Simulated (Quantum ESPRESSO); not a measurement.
# O K edges of LiTiO2, SrMoO3 and IrO3

What does the O K edge say about the empty states of the neighbours?

Each spectrum comes from a core-hole supercell calculation (Quantum ESPRESSO XSpectra, PBEsol (with +U on some cations), excited-electron core hole (neutral cell), supercells with 5.1 to 6.6 Å between holes, Lorentzian half width 0.4 eV up to 4 eV, rising linearly to 1.75 eV at 25 eV (folded afterwards from narrower runs), without spin-orbit coupling). Logs are left out.

**1. The absorbers**

| crystal | absorber's surroundings | own zero (eV) | rising edge (eV) | first and strongest maxima up to 24 eV above its own zero, eV (height) |
| --- | --- | --- | --- | --- |
| LiTiO2 (I4_1/amd) | 1 Ti at 2.02 Å, 2 Li at 2.02 Å, 2 Ti at 2.02 to 2.10 Å and 1 Li at 2.11 Å (distorted octahedral, site symmetry 2mm) | 528.4 | 528.4 | 0.8 eV (1.19), 2.8 eV (1.16), 4.0 eV (1.13) and 9.5 eV (1.79) |
| SrMoO3 (Pm-3m) | 2 Mo at 2.04 Å (linear, site symmetry 4/mmm) | 527.9 | 527.8 | 0.3 eV (0.98), 3.6 eV (2.27), 10.4 eV (1.26) and 17.0 eV (0.88) |
| IrO3 (Pm-3m) | 2 Ir at 1.90 Å (linear, site symmetry 4/mmm) | 526.2 | 526.2 | 2.5 eV (0.98), 4.3 eV (1.03), 5.6 eV (1.06) and 13.4 eV (1.76) |

The rising edge is the photon energy at which the scaled intensity first reaches 0.6 (total-energy differences, less 8.9 eV, the free-atom term for the hole's spin); it carries a common error. In the free atom PBEsol prices this hole about 2 eV below PBE, which is itself good to a few eV.

**2. The spectra**

Energy from 526.2 eV, the lowest zero; each curve has a mean of 1 over its first 20 eV:

```
E (eV)  LiTiO2  SrMoO3  IrO3
 -2.00    0.05    0.05  0.09
 -1.25    0.05    0.07  0.14
 -0.50    0.07    0.09  0.33
  0.25    0.09    0.13  0.87
  1.00    0.14    0.27  0.92
  1.75    0.30    0.82  0.93
  2.50    0.92    0.81  0.97
  3.25    1.19    0.67  0.90
  4.00    0.90    1.13  0.95
  4.75    1.12    1.94  0.95
  5.50    1.09    2.24  1.05
  6.25    1.13    2.00  0.96
  7.00    0.89    1.37  0.68
  7.75    1.06    0.88  0.65
  8.50    1.29    0.71  0.84
  9.25    1.48    0.84  0.85
 10.00    1.64    0.99  0.95
 10.75    1.70    1.09  1.25
 11.50    1.79    1.21  1.36
 12.25    1.66    1.25  1.51
 13.00    1.35    1.06  1.72
 13.75    1.19    0.83  1.70
 14.50    1.04    0.65  1.42
 15.25    0.83    0.56  1.20
 16.00    0.68    0.58  1.03
 16.75    0.57    0.69  0.83
 17.50    0.52    0.80  0.67
 18.25    0.51    0.86  0.60
 19.00    0.50    0.86  0.59
 19.75    0.48    0.79  0.63
 20.50    0.45    0.69  0.68
 21.25    0.42    0.60  0.71
 22.00    0.40    0.53  0.74
 22.75    0.40    0.50  0.78
 23.50    0.40    0.48  0.81
 24.25    0.42    0.49  0.82
 25.00    0.45    0.53  0.76
 25.75    0.49    0.58  0.66
 26.50    0.54    0.63  0.55
 27.25    0.58    0.68  0.48
 28.00    0.62    0.74  0.44
 28.75    0.68    0.80  0.42
 29.50    0.77    0.85  0.42
 30.25    0.89    0.89  0.44
 31.00    1.00    0.93  0.48
 31.75    1.09    0.94  0.54
```

**3. Reading**

After the best relative shift (up to 4 eV allowed) the most alike pair, IrO3 (Pm-3m) and LiTiO2 (I4_1/amd), differs by 37 % r.m.s., the least alike, IrO3 (Pm-3m) and SrMoO3 (Pm-3m), by 49 %. Between 0 and 20 eV on the axis shown, these two part most near 5.4 eV, where SrMoO3 (Pm-3m) is higher by 1.2. The rising edges span 2.2 eV, lowest for IrO3 (Pm-3m). For LiTiO2 (I4_1/amd): a K edge sees empty p states; the first features are O p mixed into the empty d states of the Ti neighbours, and the broad ones above probably into the cations' higher empty bands. For SrMoO3 (Pm-3m): a K edge sees empty p states; the first features are O p mixed into the empty d states of the Mo neighbours, and the broad ones above probably into the cations' higher empty bands. For IrO3 (Pm-3m): a K edge sees empty p states; the first features are O p mixed into the empty d states of the Ir neighbours, and the broad ones above probably into the cations' higher empty bands.

 Lifetime broadening is put in by hand, and intensities beyond about 20 eV depend on it. An odd electron count makes a spin-paired run metallic (right for a metal, not for a magnetic or distorted insulator) in IrO3 (Pm-3m). No gap over 0.35 eV is found on the unit cell's mesh (right for a metal, a fault of the functional for a small-gap or correlated insulator) in LiTiO2 (I4_1/amd), SrMoO3 (Pm-3m) and IrO3 (Pm-3m). Some cells keep the holes under 6.5 Å apart, so shapes are probably not fully converged. The structures are entries of the Materials Project (computed), used as given.

Measured cost of this study's runs, whether or not they are used above, on shared hosts:

| program | run | level | formula | atoms | k-mesh | cutoff | core hole | hardware | runs | wall time |
| --- | --- | --- | --- | --- | --- | --- | --- | --- | --- | --- |
| Quantum ESPRESSO's pw.x | SCF | PBEsol | IrO3 | 4 | 7×7×7 | 50 Ry | – | 4 MPI ranks of Arm Neoverse V1 | 1 | 20 s |
| Quantum ESPRESSO's pw.x | SCF | PBEsol | IrO3 | 16 | 5×5×5 | 50 Ry | various | 4 MPI ranks of Arm Neoverse V1 | 2 | 84 s to 3 min each |
| Quantum ESPRESSO's ld1.x | pseudopotential | PBEsol | IrO3 | 16 | – | – | XCH | 1 thread of Arm Neoverse V1 | 1 | 0.66 s |
| Quantum ESPRESSO's xspectra.x | absorption spectrum | PBEsol | IrO3 | 16 | 6×6×6 | 50 Ry | XCH | 4 MPI ranks of Arm Neoverse V1 | 1 | 7.4 min |
| Quantum ESPRESSO's pw.x | SCF | PBEsol | SrMoO3 | 5 | 7×7×7 | 50 Ry | – | 4 MPI ranks of Intel Xeon Platinum 8259CL at 2.50GHz (Skylake/Cascade Lake) | 1 | 33 s |
| Quantum ESPRESSO's pw.x | SCF | PBEsol | SrMoO3 | 10 | 6×6×6 | 50 Ry | various | 4 MPI ranks of Intel Xeon Platinum 8259CL at 2.50GHz (Skylake/Cascade Lake) | 2 | 73 s to 1.7 min each |
| Quantum ESPRESSO's ld1.x | pseudopotential | PBEsol | SrMoO3 | 10 | – | – | XCH | 1 thread of Intel Xeon Platinum 8259CL at 2.50GHz (Skylake/Cascade Lake) | 1 | 0.86 s |
| Quantum ESPRESSO's xspectra.x | absorption spectrum | PBEsol | SrMoO3 | 10 | 7×7×7 | 50 Ry | XCH | 4 MPI ranks of Intel Xeon Platinum 8259CL at 2.50GHz (Skylake/Cascade Lake) | 1 | 8.1 min |
| Quantum ESPRESSO's pw.x | SCF | PBEsol+U | LiTiO2 | 8 | 9×9×9 | 52 Ry | – | 4 MPI ranks of Intel Xeon 6975P-C (Granite Rapids) | 1 | 2.4 min |
| Quantum ESPRESSO's pw.x | SCF | PBEsol+U | LiTiO2 | 16 | 5×5×5 | 52 Ry | various | 4 MPI ranks of Intel Xeon 6975P-C (Granite Rapids) | 3 | 1.7 to 2.3 min each |
| Quantum ESPRESSO's ld1.x | pseudopotential | PBEsol+U | LiTiO2 | 16 | – | – | XCH | 1 thread of Intel Xeon 6975P-C (Granite Rapids) | 1 | 0.92 s |
| Quantum ESPRESSO's xspectra.x | absorption spectrum | PBEsol+U | LiTiO2 | 16 | 6×6×5 | 52 Ry | XCH | 4 MPI ranks of Intel Xeon 6975P-C (Granite Rapids) | 1 | 5.6 min |

Each time is that of one step. Some steps read the files of earlier runs, which need not all be listed here.

[Logs are printed without paths, hosts, clocks, repeated set-up lines and the standing remarks that a program may print on its own settings, such as how far it seeks lower states.]

[Hosts, paths, dates, database ids (printed as entryN), source tags and the programs' standing remarks are cut or masked in the printed files.]

[This study's Quantum ESPRESSO runs used version 7.5.]
